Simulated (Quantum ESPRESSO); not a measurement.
## LiH (Fm-3m): functionals and potentials for phonons

Aim: how far do the phonons of LiH (Fm-3m) hang on the functional and the potentials?

Program: Quantum ESPRESSO 7.5. Level of theory: DFT LDA, scalar-relativistic, plane waves, PseudoDojo norm-conserving pseudopotentials. Results are calculated unless marked as measured.

Report form: the programs' logs are mostly left out.

The database entry behind the starting cell differs from later determinations by our own check (the deuteride, about 0.2 % short), so it need not match the best structure at ambient conditions.

### Step 1. The structure

It takes space group Fm-3m (No. 225, cubic). Conventional cell: a = 4.074 Å, b = 4.074 Å, c = 4.074 Å, α = 90.00°, β = 90.00°, γ = 90.00°. Nearest to Li lie 6 H at 2.04 Å. Nearest to H lie 6 Li at 2.04 Å. Farther neighbours are not listed.

### Step 2. A probe with smearing

Before anything dear is run, a loose run with smearing shows whether this is a metal and how far the cell is from rest.

probe.in

```
 &control
    calculation='scf',
    prefix='x',
    outdir='./tmp',
    pseudo_dir='./pseudo',
    tprnfor=.true.,
    tstress=.true.,
    verbosity='high',
 /
 &system
    ibrav=0,
    nat=2,
    ntyp=2,
    ecutwfc=74.0,
    occupations='smearing',
    smearing='gaussian',
    degauss=0.01,
 /
 &electrons
    conv_thr=1.0d-07,
    mixing_beta=0.7,
    electron_maxstep=100,
 /
ATOMIC_SPECIES
 Li      6.9400  Li.upf
 H       1.0080  H.upf
CELL_PARAMETERS angstrom
    -2.036750000    0.000000000    2.036750000
     0.000000000    2.036750000    2.036750000
    -2.036750000    2.036750000    0.000000000
ATOMIC_POSITIONS crystal
 Li     0.000000000   0.000000000   0.000000000
 H      0.500000000   0.500000000   0.500000000
K_POINTS automatic
 8 8 8 0 0 0
```

Launch:

```console
> OMP_NUM_THREADS=1 mpirun -n 4 pw.x -nk 4 -in probe.in > probe.out
```

Elapsed: 1.1 s, on 4 MPI ranks of Arm Neoverse V2, shared host; 3.9 s of CPU time.

This step gave:

```
volume per atom   : 8.449 Å³
pressure          : -4.1 GPa
gap on the k-mesh : 2.660 eV
```

A gap of 2.7 eV opens on this mesh, so the crystal is taken as an insulator; the start stands at -4.1 GPa.

### Step 3. Relaxing the cell and atoms

The relaxation runs at a cutoff a fifth above that of the response, since stress converges more slowly with the basis than frequencies do. Forces and stress are brought to rest with tight thresholds.

relax.in

```
 &control
    calculation='vc-relax',
    prefix='x',
    outdir='./tmp',
    pseudo_dir='./pseudo',
    tprnfor=.true.,
    tstress=.true.,
    forc_conv_thr=2.0d-05,
    etot_conv_thr=1.0d-07,
    nstep=40,
 /
 &system
    ibrav=0,
    nat=2,
    ntyp=2,
    ecutwfc=89,
    occupations='fixed',
    nbnd=4,
 /
 &electrons
    conv_thr=1.0d-11,
    mixing_beta=0.7,
    electron_maxstep=100,
 /
 &ions
 /
 &cell
    press_conv_thr=0.2,
 /
ATOMIC_SPECIES
 Li      6.9400  Li.upf
 H       1.0080  H.upf
CELL_PARAMETERS angstrom
    -2.036750000    0.000000000    2.036750000
     0.000000000    2.036750000    2.036750000
    -2.036750000    2.036750000    0.000000000
ATOMIC_POSITIONS crystal
 Li     0.000000000   0.000000000   0.000000000
 H      0.500000000   0.500000000   0.500000000
K_POINTS automatic
 10 10 10 0 0 0
```

Launch:

```console
> OMP_NUM_THREADS=1 mpirun -n 4 pw.x -nk 4 -in relax.in > relax.out
```

It took 5.6 s on 4 MPI ranks.

Relaxation path:

```tsv
step	energy less that of the first step (eV)	largest force (eV/Å)	pressure (GPa)	volume (Å³)
1	0.0000	0.0000	-4.08	16.90
2	-0.0083	0.0000	-3.51	16.55
3	-0.0180	0.0000	-2.56	16.04
4	-0.0263	0.0000	-0.90	15.28
5	-0.0273	0.0000	0.08	14.91
6	-0.0273	0.0000	0.00	14.94
7	-0.0273	0.0000	0.00	14.94
8	-0.0272	0.0000	0.00	14.94
```

```tsv
conventional cell, symmetrised	before	after	change
a (Å)	4.074	3.909	-4.0 %
b (Å)	4.074	3.909	-4.0 %
c (Å)	4.074	3.909	-4.0 %
volume (Å³/atom)	8.45	7.47	-11.6 %
```

Final coordinates:

```
CELL_PARAMETERS angstrom
-1.95466 0.00000 1.95466
0.00000 1.95466 1.95466
-1.95466 1.95466 0.00000
ATOMIC_POSITIONS crystal
Li 0.00000 0.00000 0.00000
H 0.50000 0.50000 0.50000
```

The last row of the table of steps is pw.x's closing run on a basis chosen anew for the final cell, so its energy can jump.

This step gave:

| Item | Value |
| --- | --- |
| volume per atom | 7.468 Å³ |
| pressure | -0.002 GPa |
| gap on the k-mesh | 2.544 eV |

The volume changes by -11.6 % from the cell with which this run began.

### Step 4. Self-consistent run for the response

Perturbation theory inherits every error of the wavefunctions, so the threshold is set near the limit of the arithmetic. With a gap, occupations are fixed, which also allows the response to an electric field.

scf.in

```
 &control
    calculation='scf',
    prefix='x',
    outdir='./tmp',
    pseudo_dir='./pseudo',
    tprnfor=.true.,
    tstress=.true.,
 /
 &system
    ibrav=0,
    nat=2,
    ntyp=2,
    ecutwfc=74.0,
    occupations='fixed',
    nbnd=4,
 /
 &electrons
    conv_thr=1.0d-12,
    mixing_beta=0.7,
    electron_maxstep=100,
 /
ATOMIC_SPECIES
 Li      6.9400  Li.upf
 H       1.0080  H.upf
CELL_PARAMETERS angstrom
    -1.954659371    0.000000000    1.954659371
     0.000000000    1.954659371    1.954659371
    -1.954659371    1.954659371    0.000000000
ATOMIC_POSITIONS crystal
 Li     0.000000000   0.000000000   0.000000000
 H      0.500000000   0.500000000   0.500000000
K_POINTS automatic
 12 12 12 0 0 0
```

Launch:

```console
> OMP_NUM_THREADS=1 mpirun -n 4 pw.x -nk 4 -in scf.in > scf.out
```

Wall time 1.5 s (4 MPI ranks); 5.8 s of CPU time.

Numbers from this step:

- pressure: -0.04400 GPa

The cell stands at -0.044 GPa, close enough for phonons.

### Step 5. Zone-centre response

At q = 0 one unit cell holds all displacements; symmetry groups them into irreducible representations that are solved one by one. The response to a field gives ε∞ and the Born charges, which polar modes need.

ph.in

```
phonons
 &inputph
    prefix='x',
    outdir='./tmp',
    fildyn='g.dyn',
    tr2_ph=1.0d-18,
    epsil=.true.,
 /
0.000000000000 0.000000000000 0.000000000000
```

Launch:

```console
> OMP_NUM_THREADS=1 mpirun -n 4 ph.x -nk 4 -in ph.in > ph.out
```

The job ended after 10 s (4 MPI ranks; 42 s of CPU time).

This step gave:

* miss of the charge sum rule: 7.50e-4 e
* largest acoustic frequency at the zone centre before the sum rule: 1.28 cm⁻¹
* highest optical zone-centre mode (no LO-TO term): 647.5 cm⁻¹
* lowest optical zone-centre mode: 647.5 cm⁻¹
* mean high-frequency dielectric constant: 5.010
* largest Born charge in size (third of the trace): 1.028 e

Born charge (rows field, columns displacement), before the sum rule (e), principal values of the symmetric part by kind of site:

```tsv
atom	atoms with these values	low	middle	high	mean
Li1	1	1.03	1.03	1.03	1.03
H2	1	-1.03	-1.03	-1.03	-1.03
```

In full for Li1:

```
1.03 0.00 0.00
0.00 1.03 0.00
0.00 0.00 1.03
```

High-frequency dielectric tensor:

```
5.01 0.00 0.00
0.00 5.01 0.00
0.00 0.00 5.01
```

The acoustic modes at Γ come out as far as 1.3 cm⁻¹ from zero, where they should vanish, a small numerical error; the Born charges miss their sum rule by 7.5e-4 e, which is good.

### Step 6. Modes with the sum rule

A rigid shift of the crystal must cost nothing, but grids and finite bases break this; the acoustic sum rule is imposed before the matrix is diagonalised again. With Born charges the intensities follow, and the static dielectric tensor.

dynmat.in

```
 &input
    fildyn='g.dyn',
    asr='simple',
    fileig='dynmat.eig',
    lperm=.true.,
 /
```

Launch:

```console
> dynmat.x -in dynmat.in > dynmat.out
```

Run time: 0.45 s. Hardware: 1 thread.

Read from the output:

| Property | Result |
| --- | --- |
| mean static dielectric constant | 14.43 |

Unit eigenvectors of the mass-weighted matrix after the sum rule; no LO-TO term. The modes at Γ (shares of kinetic energy by element, %):

```tsv
mode	frequency (cm⁻¹)	symmetry	Li %	H %
1	0.0	acoustic	87	13
2	0.0	acoustic	87	13
3	0.0	acoustic	87	13
4	647.5	T1u	13	87
5	647.5	T1u	13	87
6	647.5	T1u	13	87
```

Displacements in mode 4 (647.5 cm⁻¹), the largest set to 1:
```
Li1  0.00 -0.15  0.00
H2   0.00  1.00  0.00
```

Degenerate modes summed, no LO-TO term. Infrared lines, with heights relative to the strongest:

```tsv
position (cm⁻¹)	lines merged	label	IR intensity, relative
647	3	T1u	100
```

Static dielectric tensor (ions relaxed, fixed cell):

```
14.43  0.00  0.00
 0.00 14.43  0.00
 0.00  0.00 14.43
```

The rule moves no optical mode by more than 0.1 cm⁻¹.

### Step 7. The LO-TO splitting (1 0 0)

A longitudinal polar mode sets up a macroscopic field that stiffens it; the term hangs on the direction from which q goes to zero.

dynmat.in

```
 &input
    fildyn='g.dyn',
    asr='simple',
    fileig='dynmat.eig',
    q(1)=1.0,
    q(2)=0.0,
    q(3)=0.0,
 /
```

Launch:

```console
> dynmat.x -in dynmat.in > dynmat.out
```

It took 0.45 s on 1 thread.

Numbers from this step:

```
highest mode moved by the LO-TO term : 1099 cm⁻¹
```

Zone-centre frequencies as printed; negative means imaginary. Modes:

```tsv
mode	frequency (cm⁻¹)
1	0
2	0
3	0
4	647.5
5	647.5
6	1099
```

The field moves one mode, from 648 to 1099 cm⁻¹; the others stay.

### Step 8. Relaxation, PBE, PseudoDojo NC

Each level has its own equilibrium cell, and frequencies belong to that cell.

The potential files change with the level, under the same file names as before.

This step: DFT PBE, scalar-relativistic, plane waves, PseudoDojo norm-conserving pseudopotentials (Quantum ESPRESSO 7.5).

Edit relax.in of step 3 so:

```diff
@@ -33,5 +33,5 @@
 CELL_PARAMETERS angstrom
-    -2.036750000    0.000000000    2.036750000
-     0.000000000    2.036750000    2.036750000
-    -2.036750000    2.036750000    0.000000000
+    -1.954659371    0.000000000    1.954659371
+     0.000000000    1.954659371    1.954659371
+    -1.954659371    1.954659371    0.000000000
 ATOMIC_POSITIONS crystal
@@ -40,2 +40,2 @@
 K_POINTS automatic
- 10 10 10 0 0 0
+ 12 12 12 0 0 0
```

Launch:

```console
> OMP_NUM_THREADS=1 mpirun -n 4 pw.x -nk 4 -in relax.in > relax.out
```

Wall time 6 s (4 MPI ranks); 24 s of CPU time.

Step by step:

```tsv
step	energy less that of the first step (eV)	largest force (eV/Å)	pressure (GPa)	volume (Å³)
1	0.0000	0.0000	3.03	14.94
2	-0.0039	0.0000	2.34	15.17
3	-0.0071	0.0000	1.62	15.43
4	-0.0098	0.0000	0.61	15.82
5	-0.0103	0.0000	0.03	16.07
6	-0.0103	0.0000	0.00	16.08
7	-0.0103	0.0000	0.00	16.08
```

```tsv
conventional cell, symmetrised	before	after	change
a (Å)	3.909	4.007	+2.5 %
b (Å)	3.909	4.007	+2.5 %
c (Å)	3.909	4.007	+2.5 %
volume (Å³/atom)	7.47	8.04	+7.7 %
```

The relaxed structure:

```
CELL_PARAMETERS angstrom
-2.00339 0.00000 2.00339
0.00000 2.00339 2.00339
-2.00339 2.00339 0.00000
ATOMIC_POSITIONS crystal
Li 0.00000 0.00000 0.00000
H 0.50000 0.50000 0.50000
```

Read from the output:

* volume per atom: 8.041 Å³
* pressure: 0 GPa
* gap on the k-mesh: 2.988 eV

The volume changes by +7.7 % from the cell with which this run began.

### Step 9. Self-consistent run for the response, PBE, PseudoDojo NC

Edit scf.in of step 4 so:

```diff
@@ -25,5 +25,5 @@
 CELL_PARAMETERS angstrom
-    -1.954659371    0.000000000    1.954659371
-     0.000000000    1.954659371    1.954659371
-    -1.954659371    1.954659371    0.000000000
+    -2.003391476    0.000000000    2.003391476
+     0.000000000    2.003391476    2.003391476
+    -2.003391476    2.003391476    0.000000000
 ATOMIC_POSITIONS crystal
```

Launch:

```console
> OMP_NUM_THREADS=1 mpirun -n 4 pw.x -nk 4 -in scf.in > scf.out
```

The job ended after 1.6 s (4 MPI ranks; 6.2 s of CPU time).

Numbers from this step:

| Quantity | Value |
| --- | --- |
| pressure | -0.034 GPa |

### Step 10. Linear response at Γ, PBE, PseudoDojo NC

It starts from a fresh copy of the ground state of step 9.

ph.in is that of step 5.

Launch:

```console
> OMP_NUM_THREADS=1 mpirun -n 4 ph.x -nk 4 -in ph.in > ph.out
```

The job ended after 12 s (4 MPI ranks).

This step gave:

```yaml
miss_of_the_charge_sum_rule: 9.00e-5 e
largest_acoustic_frequency_at_the_zone_centre_before_the_sum_rule: 5.9 cm⁻¹
highest_optical_zone_centre_mode_no_lo_to_term: 584.9 cm⁻¹
lowest_optical_zone_centre_mode: 584.9 cm⁻¹
mean_high_frequency_dielectric_constant: 4.387
largest_born_charge_in_size_third_of_the_trace: 1.020 e
```

Born charge (rows field, columns displacement), before the sum rule (e), principal values of the symmetric part by kind of site:

```tsv
atom	atoms with these values	low	middle	high	mean
Li1	1	1.02	1.02	1.02	1.02
H2	1	-1.02	-1.02	-1.02	-1.02
```

In full for H2:

```
-1.02  0.00  0.00
 0.00 -1.02  0.00
 0.00  0.00 -1.02
```

The acoustic modes at Γ come out as far as 5.9 cm⁻¹ from zero, where they should vanish, a small numerical error; the Born charges miss their sum rule by 9.0e-5 e, which is good.

### Step 11. Modes with the sum rule, PBE, PseudoDojo NC

dynmat.in

```
 &input
    fildyn='g.dyn',
    asr='simple',
    fileig='dynmat.eig',
    lperm=.true.,
 /
```

Launch:

```console
> dynmat.x -in dynmat.in > dynmat.out
```

Elapsed: 0.45 s, on 1 thread.

Read from the output:

```yaml
highest_optical_zone_centre_mode_no_lo_to_term: 584.8 cm⁻¹
lowest_optical_zone_centre_mode: 584.8 cm⁻¹
mean_static_dielectric_constant: 14.97
```

Unit eigenvectors of the mass-weighted matrix after the sum rule; no LO-TO term. The modes at Γ (shares of kinetic energy by element, %):

```tsv
mode	frequency (cm⁻¹)	symmetry	Li %	H %
1	0.0	acoustic	87	13
2	0.0	acoustic	87	13
3	0.0	acoustic	87	13
4	584.8	T1u	13	87
5	584.8	T1u	13	87
6	584.8	T1u	13	87
```

With PBE and PseudoDojo NC the highest optical mode lies at 585 cm⁻¹, -9.7 % from the first level, in a cell 7.7 % larger.

### Step 12. A frozen mode, PBE, PseudoDojo NC

The atoms are moved along one mode, by 0.015 Å at most in any Cartesian component, and the restoring forces give its frequency without the response code: a check of the response kernel of this functional.

frozen.in

```
 &control
    calculation='scf',
    prefix='x',
    outdir='./tmp',
    pseudo_dir='./pseudo',
    tprnfor=.true.,
 /
 &system
    ibrav=0,
    nat=2,
    ntyp=2,
    ecutwfc=74.0,
    occupations='fixed',
    nbnd=4,
 /
 &electrons
    conv_thr=1.0d-11,
    mixing_beta=0.7,
    electron_maxstep=100,
 /
ATOMIC_SPECIES
 Li      6.9400  Li.upf
 H       1.0080  H.upf
CELL_PARAMETERS angstrom
    -2.003391476    0.000000000    2.003391476
     0.000000000    2.003391476    2.003391476
    -2.003391476    2.003391476    0.000000000
ATOMIC_POSITIONS crystal
 Li     0.001087495  -0.001087495   0.000000000
 H      0.492512697   0.507487303   0.500000000
K_POINTS automatic
 12 12 12 0 0 0
```

Launch:

```console
> OMP_NUM_THREADS=1 mpirun -n 4 pw.x -nk 4 -in frozen.in > frozen.out
```

It took 3.6 s on 4 MPI ranks; 14 s of CPU time.

Numbers from this step:

```
frequency from the forces      : 585.2 cm⁻¹
frequency from linear response : 584.8 cm⁻¹
```

The forces give 585.2 cm⁻¹ against 584.8 cm⁻¹ from linear response after the sum rule.

### Step 13. Relaxation, PBE+D3(BJ), GBRV ultrasoft

The potential files change with the level, under the same file names as before.

This step: DFT PBE+D3(BJ), scalar-relativistic, plane waves, GBRV ultrasoft pseudopotentials (Quantum ESPRESSO 7.5).

Edit relax.in of step 8 so:

```diff
@@ -15,5 +15,9 @@
     ntyp=2,
-    ecutwfc=89,
+    ecutwfc=54,
+    ecutrho=324.0,
     occupations='fixed',
     nbnd=4,
+    vdw_corr='grimme-d3',
+    dftd3_version=4,
+    dftd3_threebody=.false.,
  /
```

Launch:

```console
> OMP_NUM_THREADS=1 mpirun -n 4 pw.x -nk 4 -in relax.in > relax.out
```

It took 4.3 s on 4 MPI ranks.

The steps of the relaxation:

```tsv
step	energy less that of the first step (eV)	largest force (eV/Å)	pressure (GPa)	volume (Å³)
1	0.0000	0.0000	-0.95	14.94
2	-0.0004	0.0000	-0.76	14.86
3	-0.0008	0.0000	-0.48	14.76
4	-0.0011	0.0000	-0.04	14.60
5	-0.0011	0.0000	0.00	14.58
6	-0.0011	0.0000	0.00	14.58
7	-0.0011	0.0000	0.00	14.58
```

```tsv
conventional cell, symmetrised	before	after	change
a (Å)	3.909	3.878	-0.8 %
b (Å)	3.909	3.878	-0.8 %
c (Å)	3.909	3.878	-0.8 %
volume (Å³/atom)	7.47	7.29	-2.4 %
```

The relaxed structure:

```
CELL_PARAMETERS angstrom
-1.93905 0.00000 1.93905
0.00000 1.93905 1.93905
-1.93905 1.93905 0.00000
ATOMIC_POSITIONS crystal
Li 0.00000 0.00000 0.00000
H 0.50000 0.50000 0.50000
```

Numbers from this step:

| Property | Result |
| --- | --- |
| volume per atom | 7.291 Å³ |
| pressure | 0 GPa |
| gap on the k-mesh | 2.903 eV |

The volume changes by -2.4 % from the cell with which this run began.

### Step 14. Self-consistent run for the response, PBE+D3(BJ), GBRV ultrasoft

Edit scf.in of step 9 so:

```diff
@@ -12,5 +12,9 @@
     ntyp=2,
-    ecutwfc=74.0,
+    ecutwfc=45.0,
+    ecutrho=270.0,
     occupations='fixed',
     nbnd=4,
+    vdw_corr='grimme-d3',
+    dftd3_version=4,
+    dftd3_threebody=.false.,
  /
@@ -25,5 +29,5 @@
 CELL_PARAMETERS angstrom
-    -2.003391476    0.000000000    2.003391476
-     0.000000000    2.003391476    2.003391476
-    -2.003391476    2.003391476    0.000000000
+    -1.939049992    0.000000000    1.939049992
+     0.000000000    1.939049992    1.939049992
+    -1.939049992    1.939049992    0.000000000
 ATOMIC_POSITIONS crystal
```

Launch:

```console
> OMP_NUM_THREADS=1 mpirun -n 4 pw.x -nk 4 -in scf.in > scf.out
```

Run time: 1.3 s. Hardware: 4 MPI ranks.

Read from the output:

```yaml
pressure: -0.004 GPa
```

### Step 15. Hessian of the dispersion term, PBE+D3(BJ), GBRV ultrasoft

The dispersion term is no part of the electronic response, so its second derivatives are made apart and read by ph.x.

d3hess.in

```
 &input
    prefix='x',
    outdir='./tmp',
    step=0.001,
 /
```

Launch:

```console
> d3hess.x -in d3hess.in > d3hess.out
```

Elapsed: 2 s, on 1 thread.

### Step 16. Linear response at Γ, PBE+D3(BJ), GBRV ultrasoft

It starts from a fresh copy of the ground state of step 14.

ph.in is that of step 10.

Launch:

```console
> OMP_NUM_THREADS=1 mpirun -n 4 ph.x -nk 4 -in ph.in > ph.out
```

Wall time 8.7 s (4 MPI ranks); 34 s of CPU time.

Numbers from this step:

```
miss of the charge sum rule                                       : 0.004510 e
largest acoustic frequency at the zone centre before the sum rule : 10.12 cm⁻¹
highest optical zone-centre mode (no LO-TO term)                  : 682.7 cm⁻¹
lowest optical zone-centre mode                                   : 682.7 cm⁻¹
mean high-frequency dielectric constant                           : 4.579
largest Born charge in size (third of the trace)                  : 1.010 e
```

Born charge (rows field, columns displacement), before the sum rule (e), principal values of the symmetric part by kind of site:

```tsv
atom	atoms with these values	low	middle	high	mean
Li1	1	1.01	1.01	1.01	1.01
H2	1	-1.01	-1.01	-1.01	-1.01
```

In full for Li1:

```
1.01 0.00 0.00
0.00 1.01 0.00
0.00 0.00 1.01
```

The acoustic modes at Γ come out as far as 10.1 cm⁻¹ from zero, where they should vanish, a sizeable error of basis and grid; the Born charges miss their sum rule by 0.0045 e, which is good.

### Step 17. Zone-centre analysis, PBE+D3(BJ), GBRV ultrasoft

dynmat.in is that of step 11.

Launch:

```console
> dynmat.x -in dynmat.in > dynmat.out
```

Run time: 0.45 s. Hardware: 1 thread.

This step gave:

| Quantity | Value |
| --- | --- |
| highest optical zone-centre mode (no LO-TO term) | 682.5 cm⁻¹ |
| lowest optical zone-centre mode | 682.5 cm⁻¹ |
| mean static dielectric constant | 12.94 |

Unit eigenvectors of the mass-weighted matrix after the sum rule; no LO-TO term. Modes at Γ, with each element's share of the kinetic energy:

```tsv
mode	frequency (cm⁻¹)	symmetry	Li %	H %
1	0.0	acoustic	87	13
2	0.0	acoustic	87	13
3	0.0	acoustic	87	13
4	682.5	T1u	13	87
5	682.5	T1u	13	87
6	682.5	T1u	13	87
```

With PBE+D3(BJ) and GBRV ultrasoft the highest optical mode lies at 682 cm⁻¹, +5.4 % from the first level, in a cell 2.4 % smaller.

### Step 18. A frozen mode, PBE+D3(BJ), GBRV ultrasoft

frozen.in

```
 &control
    calculation='scf',
    prefix='x',
    outdir='./tmp',
    pseudo_dir='./pseudo',
    tprnfor=.true.,
 /
 &system
    ibrav=0,
    nat=2,
    ntyp=2,
    ecutwfc=45.0,
    ecutrho=270.0,
    occupations='fixed',
    nbnd=4,
    vdw_corr='grimme-d3',
    dftd3_version=4,
    dftd3_threebody=.false.,
 /
 &electrons
    conv_thr=1.0d-11,
    mixing_beta=0.7,
    electron_maxstep=100,
 /
ATOMIC_SPECIES
 Li      6.9400  Li.upf
 H       1.0080  H.upf
CELL_PARAMETERS angstrom
    -1.939049992    0.000000000    1.939049992
     0.000000000    1.939049992    1.939049992
    -1.939049992    1.939049992    0.000000000
ATOMIC_POSITIONS crystal
 Li    -0.000561774  -0.000561774   0.000561774
 H      0.503867873   0.503867873   0.496132127
K_POINTS automatic
 12 12 12 0 0 0
```

Launch:

```console
> OMP_NUM_THREADS=1 mpirun -n 4 pw.x -nk 4 -in frozen.in > frozen.out
```

It took 1.8 s on 4 MPI ranks.

This step gave:

| Item | Value |
| --- | --- |
| frequency from the forces | 683.4 cm⁻¹ |
| frequency from linear response | 682.5 cm⁻¹ |

The forces give 683.4 cm⁻¹ against 682.5 cm⁻¹ from linear response after the sum rule.

[end of part 1 of 2]

[Host names and launcher messages were left out of these logs when they were recorded.]

[Logs are printed without paths, hosts, clocks, repeated set-up lines and the standing remarks that a program may print on its own settings, such as how far it seeks lower states.]

[Hosts, paths, dates, database ids (printed as entryN), source tags and the programs' standing remarks are cut or masked in the printed files.]
